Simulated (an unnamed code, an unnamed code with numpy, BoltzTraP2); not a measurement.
**MoS2: polar coupling, polarons and model mobilities**

Wanted: Fröhlich constants, polaron energies and a first estimate of mobilities in MoS2. The cell was relaxed beforehand at this level; its volume lies 1.1 % over that of the starting entry.

Main program and level: unnamed code; DFT PBEsol, scalar-relativistic, plane waves, PAW.

This is a report of a sequence of runs, with most program output left out.

**1. Starting point**

Symmetry: R3m, No. 160, trigonal system. The conventional cell has a = 3.143 Å, b = 3.143 Å, c = 18.846 Å, α = 90.00°, β = 90.00°, γ = 120.00°. Nearest to Mo lie 6 S at 2.39 Å. S has 3 Mo at 2.39 Å nearest. Nearest to S lie 3 Mo at 2.39 Å. Farther neighbours and most contacts between anions are not listed.

As a file:

```cif
data_structure
_symmetry_space_group_name_H-M 'P 1'
_symmetry_Int_Tables_number 1
_cell_length_a 6.5387
_cell_length_b 6.5387
_cell_length_c 6.5387
_cell_angle_alpha 27.814
_cell_angle_beta 27.814
_cell_angle_gamma 27.814
_cell_volume 53.74
loop_
_atom_site_label
_atom_site_type_symbol
_atom_site_fract_x
_atom_site_fract_y
_atom_site_fract_z
_atom_site_occupancy
Mo1 Mo 0.00010 0.00010 0.00010 1
S2 S 0.25077 0.25077 0.25077 1
S3 S 0.41613 0.41613 0.41613 1
```

**2. Tight relaxation**

The runs that follow take small differences, which need a base closer to rest than an ordinary relaxation gives.

The input, input.yaml:

```yaml
crystal:
  lattice:
    - [1.5715565282, 0.9073384144, 6.2818355385]
    - [-1.5715565282, 0.9073384144, 6.2818355385]
    - [0.0, -1.8146773395, 6.2818354647]
  atoms:
    - { symbol: Mo, position: [1.0001015366, 0.0001015366, 0.0001015366] }
    - { symbol: S, position: [0.2507718236, 0.2507718236, 0.2507718236] }
    - { symbol: S, position: [0.4161266398, 0.4161266398, 0.4161266398] }
kpoints:
  mp_grid: { grid: [12, 12, 12] }
hamiltonian:
  xc: pbesol
scf:
  occupations: { method: fixed }
output:
  forces: true
  stress: true
  eigenvalues: true
  write_density: true
  write_potential: true
  elf: true
  volumetric_format: npy
relax:
  adjacent_minimum: "off"
  f_tol: 0.001
  max_steps: 60
  cell: { stress_tol: 0.01 }
```

On the command line:

```
$ dft run input.yaml --threads 2 --pin off --max-ram 5120MiB --backend cpu --events-out ev --progress --plain --runs-dir out
```

The job ended after 17 s (2 threads of Intel Xeon Platinum 8375C at 2.90GHz (Ice Lake), shared host; peak memory 0.56 GiB; 33 s of CPU time).

Little changed from the start: no atom moved by 0.005 Å and no cell edge by 0.1 %.

Numbers from this step:

* free energy: -6670.1680 eV
* pressure: 0.001816 GPa
* energy per atom: -2223.3893 eV
* volume per atom: 17.91 Å³
* VBM k: -0.5, -0.5, -0.5
* CBM k: 0, 0.1667, -0.1667
* gap on the ground-state mesh: 1.005 eV
* direct gap on the ground-state mesh: 1.795 eV

**3. Curvature at the band edges**

The curvature is taken from levels at small steps around each extremum, in 13 directions and at two step lengths.

The input, input.yaml:

```yaml
crystal:
  lattice:
    - [1.5715565282, 0.9073384143, 6.2818355385]
    - [-1.5715565282, 0.9073384143, 6.2818355385]
    - [0.0, -1.8146773395, 6.2818354647]
  atoms:
    - { symbol: Mo, position: [1.0001015366, 0.0001015366, 0.0001015366] }
    - { symbol: S, position: [0.2507718236, 0.2507718236, 0.2507718236] }
    - { symbol: S, position: [0.4161266398, 0.4161266398, 0.4161266398] }
kpoints:
  mp_grid: { grid: [12, 12, 12] }
hamiltonian:
  xc: pbesol
scf:
  occupations: { method: gaussian, width: 0.01 }
  n_extra_bands: 9
output:
  eigenvalues: true
  eigenstates:
    kpoints:
      - [0.0, 0.180064107, -0.180064107]
      - [0.002000968, 0.178063139, -0.180064107]
      - [0.001155259, 0.181219366, -0.182374626]
      - [0.007998281, 0.188062388, -0.172065825]
      - [0.00223179, 0.1794661, -0.18169789]
      - [0.000598006, 0.177832317, -0.178430323]
      - [0.007070537, 0.184304848, -0.174408468]
      - [-0.004240741, 0.17299357, -0.185719746]
      [... 151 more points cut here ...]
checkpoint:
  read: start.run
  write: ck
  compress: false
  write_wavefunctions: false
  write_every: 100000
```

It took 14 s on 2 threads; peak memory 0.55 GiB; 27 s of CPU time.

Numbers from this step:

| Quantity | Value |
| --- | --- |
| gap | 0.9871 eV |
| least direct gap at the extrema | 2.298 eV |

Principal masses from central differences at 0.008 and 0.03 1/Å; none where several bands meet, where no mass tensor could be fitted or where the gap at the point is too small for a parabola; further search points (duplicates, points on the flank of a listed extremum, points without a mass tensor) are left out. Band extrema:

| band | point | k1 | k2 | k3 | valleys in the zone | degeneracy | E - E_VBM (eV) | direct gap there (eV) | m1 (m_e) | m2 (m_e) | m3 (m_e) | DOS mass of one valley (m_e) | conductivity mass (m_e) | non-parabolicity (1/eV) |
| --- | --- | --- | --- | --- | --- | --- | --- | --- | --- | --- | --- | --- | --- | --- |
| conduction | (0,0.18,-0.18) | 0 | 0.1801 | -0.1801 | 6 | 1 | 0.9871 | 2.401 | 0.537 | 0.607 | 0.791 | 0.637 | 0.629 | - |
| valence | T | -0.5 | -0.5 | -0.5 | 1 | 1 | 0 | 2.298 | 0.818 | 0.846 | 0.846 | 0.837 | 0.837 | - |

The refined gap is 0.987 eV, 18 meV under the value on the ground-state mesh, which misses an extremum.

**4. Deformation potentials**

Levels of different cells share no zero. Differences between bands need none; single edges are taken against a deep semicore band.

This step: DFT PBEsol, scalar-relativistic, plane waves, PAW (unnamed code with numpy post-processing).

Numbers from this step:

* modulus for uniform scaling (Voigt): 67.1 GPa
* conduction volume potential: 3.519 eV, from the deepest semicore band
* valence volume potential: 2.296 eV, from the deepest semicore band
* longitudinal constants: 225.1, 225.1, 17.7 GPa, along x, y and z of the run's Cartesian frame, ions relaxed
* effective acoustic potentials: 3.43, 4.92 eV, electrons and holes, as the scattering model takes them: the volume part, with a shear part where a uniaxial potential or b and d were obtained; below cubic symmetry the r.m.s. over the strain directions that were run, each counted once
* bulk modulus: 16.9 GPa
* volume deformation potential of the gap: 1.223 eV, dE_gap/dlnV
* pressure coefficient of the gap: -289.7 meV/GPa

Central differences at +-0.005; hydro per unit volume strain; mean over a degenerate set; potential at the nuclei: smooth potential under a Gaussian of 0.2 Å, mean over atoms; neither reference gives absolute potentials. Deformation, by row:

| strain | band | point | kx (Å⁻¹) | ky (Å⁻¹) | kz (Å⁻¹) | dE/d(strain), from the electrostatic potential at the nuclei (eV) | the same from the deepest semicore band (eV) | lowest branch less the mean (eV) | highest branch less the mean (eV) |
| --- | --- | --- | --- | --- | --- | --- | --- | --- | --- |
| hydro | conduction | (0,0.18,-0.18) | 0.36 | -0.623 | 0 | - | 3.519 | - | - |
| hydro | conduction | (0.16,-0.5,-0.16) | -1.329 | 0.006 | 0.167 | - | -3.335 | - | - |
| hydro | valence | T | 0 | 0 | -0.5 | - | 2.296 | - | - |
| xx | conduction | (0,0.18,-0.18) | 0.36 | -0.623 | 0 | - | 4.518 | - | - |
| xx | conduction | (0,0.18,-0.18) | -0.72 | 0 | 0 | - | 5.09 | - | - |
| xx | conduction | (0.16,-0.5,-0.16) | -1.329 | 0.006 | 0.167 | - | -5.128 | - | - |
| xx | conduction | (0.16,-0.5,-0.16) | -0.659 | 1.154 | -0.167 | - | -5.111 | - | - |
| xx | valence | T | 0 | 0 | -0.5 | - | 5.55 | - | - |
| zz | conduction | (0,0.18,-0.18) | 0.36 | -0.623 | 0 | - | 1.162 | - | - |
| zz | conduction | (0.16,-0.5,-0.16) | -1.329 | 0.006 | 0.167 | - | 0.213 | - | - |
| zz | valence | T | 0 | 0 | -0.5 | - | -4.191 | - | - |

One per cent more volume, by uniform scaling, moves the gap of 0.99 eV by +12 meV.

**5. Linear response at Γ**

Polar scattering is set by the two dielectric constants and the longitudinal optical modes, which linear response at the zone centre gives.

This step: DFT PBEsol, scalar-relativistic, plane waves, PAW (unnamed code).

input.yaml, the sections that differ from step 3:

```yaml
scf:
  occupations: { method: fixed }
output:
  eigenvalues: true
phonons:
  method: dfpt
  dielectric: true
  rigid_motions: translations
# crystal, kpoints, hamiltonian: as in step 3
# checkpoint: removed
```

It took 6.2 min on 2 threads; peak memory 1.9 GiB; 12 min of CPU time.

This step gave:

| Property | Result |
| --- | --- |
| point group | 3m |

ε∞:

```
14.83  0.00  0.00
 0.00 14.83  0.00
 0.00  0.00  6.10
```

ε₀ (ions relaxed, fixed cell):

```
15.03  0.00  0.00
 0.00 15.03  0.00
 0.00  0.00  6.14
```

Born charge (rows field, columns displacement) (e), principal values of the symmetric part by kind of site:

| atom | atoms with these values | low | middle | high | mean |
| --- | --- | --- | --- | --- | --- |
| Mo1 | 1 | -1.11 | -1.11 | -0.63 | -0.95 |
| S2 | 1 | 0.35 | 0.56 | 0.56 | 0.49 |
| S3 | 1 | 0.29 | 0.55 | 0.55 | 0.46 |

In full for Mo1:

```
-1.11  0.00  0.00
 0.00 -1.11  0.00
 0.00  0.00 -0.63
```

Transverse modes. Lines of the infrared spectrum (strongest = 100):

| position (cm⁻¹) | label | IR intensity ((D/A)^2/amu), degenerate modes summed, relative |
| --- | --- | --- |
| 286 | E | 0.0 |
| 385 | E | 100 |
| 407 | A1 | 0.1 |
| 468 | A1 | 16 |

No LO-TO term; unit eigenvectors of the mass-weighted matrix. Modes at Γ, with each element's share of the kinetic energy:

| mode | frequency (cm⁻¹) | symmetry | Mo % | S % |
| --- | --- | --- | --- | --- |
| 1 | 0.0 | - | 60 | 40 |
| 2 | 0.0 | - | 60 | 40 |
| 3 | 0.0 | - | 60 | 40 |
| 4 | 286.5 | E | 0 | 100 |
| 5 | 286.5 | E | 0 | 100 |
| 6 | 384.7 | E | 40 | 60 |
| 7 | 384.7 | E | 40 | 60 |
| 8 | 406.9 | A1 | 0 | 100 |
| 9 | 467.8 | A1 | 40 | 60 |

Displacements in mode 5 (286.5 cm⁻¹), the largest set to 1:
```
Mo1  0.00  0.00  0.00
S2   0.15  1.00  0.00
S3  -0.15 -1.00  0.00
```

Displacements in mode 7 (384.7 cm⁻¹), the largest set to 1:
```
Mo1  0.07  0.67  0.00
S2  -0.10 -1.00  0.00
S3  -0.10 -1.00  0.00
```

The ions add only 0.15 to the dielectric constant, as the Born charges are small.

**6. Models fed with these numbers**

The masses and dielectric data now enter closed formulas: Feynman's polaron for polar coupling, and, with the potentials and the stiffness, relaxation times for acoustic, polar and impurity scattering.

This step: DFT PBEsol, scalar-relativistic, plane waves, PAW (unnamed code with numpy post-processing).

This step gave:

```yaml
electron_hydrogenic_level: 58.7 meV, effective-mass donor or acceptor, conductivity mass and static constant
electron_bohr_radius: 10.2 Å
hole_hydrogenic_level: 78.1 meV, effective-mass donor or acceptor, conductivity mass and static constant
hole_bohr_radius: 7.63 Å
froehlich_estimate_of_the_gap_shift: -1.5 meV, zero-point, weak-coupling estimate
wannier_exciton_binding: 34.3, 33.5 meV, with eps_inf and with eps_static
```

Parabolic valleys; elastic rates added, polar scattering with in-scattering (Rode's ladder). Electrons at 300 K, model:

| n = N_ionised (cm^-3) | mobility (cm²/Vs) | \|S\| (uV/K) | conductivity (S/cm) | power factor (uW/cm K²) |
| --- | --- | --- | --- | --- |
| 1.00e15 | 1790 | 1141 | 0.288 | 0.374 |
| 1.00e16 | 1550 | 955 | 2.48 | 2.26 |
| 1.00e17 | 1000 | 786 | 16 | 9.91 |
| 1.00e18 | 447 | 630 | 71.6 | 28.4 |
| 1.00e19 | 181 | 444 | 290 | 57.2 |
| 1.00e20 | 128 | 215 | 2050 | 95.1 |

Parabolic valleys; elastic rates added, polar scattering with in-scattering (Rode's ladder). Holes at 300 K, model:

| n = N_ionised (cm^-3) | mobility (cm²/Vs) | \|S\| (uV/K) | conductivity (S/cm) | power factor (uW/cm K²) |
| --- | --- | --- | --- | --- |
| 1.00e15 | 531 | 1022 | 0.0851 | 0.0889 |
| 1.00e16 | 496 | 831 | 0.794 | 0.548 |
| 1.00e17 | 390 | 652 | 6.25 | 2.66 |
| 1.00e18 | 226 | 488 | 36.2 | 8.62 |
| 1.00e19 | 107 | 315 | 171 | 17 |
| 1.00e20 | 53.7 | 135 | 861 | 15.6 |

Isotropic Froehlich model, one effective LO mode; binding, v, w, mass and radius near 0 K, while the mobility takes v and w at 300 K. Polarons, by row:

| carrier | Froehlich alpha | alpha hw (meV) | Feynman binding energy (meV) | v | w | model mass v²/w² (band masses) | radius (Å) | Hellwarth mobility at 300 K (cm²/Vs) |
| --- | --- | --- | --- | --- | --- | --- | --- | --- |
| electron | 0.0132 | 0.677 | 0.68 | 2.95 | 2.94 | 1 | 243 | 4940 |
| hole | 0.0151 | 0.777 | 0.78 | 2.95 | 2.94 | 1 | 198 | 3230 |

300 K, model. Table of mobility by carriers; values in cm²/Vs:

| carriers (cm^-3) | electron, mobility | hole, mobility |
| --- | --- | --- |
| 1.0e15 | 1790 | 531 |
| 1.0e16 | 1550 | 496 |
| 1.0e17 | 1000 | 390 |
| 1.0e18 | 447 | 226 |
| 1.0e19 | 181 | 107 |
| 1.0e20 | 128 | 53.7 |

Models at n = N_ionised = 1e16 cm^-3; no intervalley or optical deformation scattering. The electron mobility by temperature; values in cm²/Vs:

| temperature (K) | Hellwarth polaron | acoustic | polar optical | impurity | total |
| --- | --- | --- | --- | --- | --- |
| 100 | 1.2e5 | 13200 | 6.2e5 | 10100 | 4130 |
| 150 | 22900 | 7170 | 79600 | 16400 | 3340 |
| 200 | 10500 | 4650 | 26400 | 23200 | 2530 |
| 300 | 4940 | 2530 | 8080 | 38400 | 1550 |
| 400 | 3380 | 1650 | 4410 | 55300 | 1060 |
| 500 | 2670 | 1180 | 3110 | 73500 | 790 |
| 700 | 1990 | 711 | 2130 | 1.1e5 | 505 |

Models at n = N_ionised = 1e16 cm^-3; no intervalley or optical deformation scattering. The hole mobility by temperature; values in cm²/Vs:

| temperature (K) | Hellwarth polaron | acoustic | polar optical | impurity | total |
| --- | --- | --- | --- | --- | --- |
| 100 | 77900 | 3190 | 4.1e5 | 8330 | 1710 |
| 150 | 15000 | 1740 | 52300 | 13500 | 1190 |
| 200 | 6890 | 1130 | 17300 | 19300 | 852 |
| 300 | 3230 | 614 | 5310 | 32000 | 496 |
| 400 | 2210 | 399 | 2900 | 46200 | 331 |
| 500 | 1750 | 286 | 2040 | 61500 | 241 |
| 700 | 1300 | 172 | 1400 | 95100 | 149 |

Formulas: α = (e²/4πε₀ħ)(1/ε∞ − 1/ε₀)√(m/2ħω) with the density-of-states mass of one valley; Feynman's variational v and w at temperature (Ōsaka), with Hellwarth's mobility on the conductivity mass; acoustic rate ∝ D² kT g(E)/C; Brooks–Herring impurities; elastic rates added at each energy, and the polar term solved with its in-scattering on Rode's ladder of energies E ± ħω; hydrogenic level 13.6 eV · m/ε₀² on the conductivity mass. The relaxation-time rows were computed again from the same inputs, since a first pass had left out the in-scattering and read low.

The models took:

| Quantity | Value |
| --- | --- |
| masses from | DFT PBEsol, scalar-relativistic, plane waves, PAW  |
| coupling from | DFT PBEsol, scalar-relativistic, plane waves, PAW  |
| ε∞ | 11.92  |
| ε static | 12.07  |
| LO energy | 51.41 meV, effective (Hellwarth-Biaggio B) |
| longitudinal modulus | 156 GPa |
| potential reference | deepest semicore band  |
| electron DOS mass | 0.637 m_e, one valley and band |
| electron conductivity mass | 0.629 m_e |
| electron valleys or bands | 6  |
| electron deformation potential | 3.43 eV (0.5 at least) |
| hole DOS mass | 0.837 m_e, one valley and band |
| hole conductivity mass | 0.837 m_e |
| hole valleys or bands | 1  |
| hole deformation potential | 4.92 eV (0.5 at least) |

**7. Results**

```
electron polaron                           : α = 0.0132, binding 0.68 meV, Hellwarth mobility (polar modes) 4940 cm²/Vs at 300 K
hole polaron                               : α = 0.0151, binding 0.78 meV, Hellwarth mobility (polar modes) 3230 cm²/Vs at 300 K
electron mobility, model, 300 K, 1e17 cm⁻³ : 1000 cm²/Vs
hole mobility, model, 300 K, 1e17 cm⁻³     : 390 cm²/Vs
electron hydrogenic level                  : 58.7 meV, effective-mass donor or acceptor, conductivity mass and static constant
electron bohr radius                       : 10.2 Å
hole hydrogenic level                      : 78.1 meV, effective-mass donor or acceptor, conductivity mass and static constant
hole bohr radius                           : 7.63 Å
Fröhlich estimate of the gap shift         : -1.5 meV, zero-point, weak-coupling estimate
Wannier exciton binding                    : 34.3, 33.5 meV, with eps_inf and with eps_static
```

What this shows: The relaxation-time mobilities include in-scattering, computed again from the inputs after a first pass without it. Both carriers couple weakly to the polar modes (α under 1), and a band picture holds. Two models stand side by side: the polaron model dresses the carrier and counts polar modes alone, while the relaxation-time model keeps the bare mass and adds acoustic and impurity scattering, so their mobilities need not agree. Hellwarth's formula also reads low where kT is well under the phonon energy, by about 3kT/2ħω. For electrons at 300 K and 1e16 cm⁻³ the acoustic scattering limits the model's mobility. For holes at 300 K and 1e16 cm⁻³ the acoustic scattering limits the model's mobility. The pressure coefficient in the table follows from the strain along each axis, since pressure strains this cell unevenly. These are closed-form models on parabolic, isotropic bands, good for trends. They leave out intervalley, optical deformation and piezoelectric scattering, so where polar coupling is weak the mobilities can be several times too high, for holes up to ten times. Semilocal functionals usually give gaps that are too small, and light masses that are too light along with them. Spin–orbit coupling is left out, which can shift and split bands of the heavier elements. If the crystal is layered, the relaxed spacing and all that follows from it lack the dispersion forces that bind the layers. Below cubic symmetry pressure strains the axes unequally, so the pressure coefficient is built from the potentials along the axes and differs from −a/B.

[Launcher and loader lines and one remark on files are left out of these logs.]

[Logs are printed without paths, hosts, clocks, repeated set-up lines and the standing remarks that a program may print on its own settings, such as how far it seeks lower states.]

[Hosts, paths, dates, database ids (printed as entryN), source tags and the programs' standing remarks are cut or masked in the printed files.]
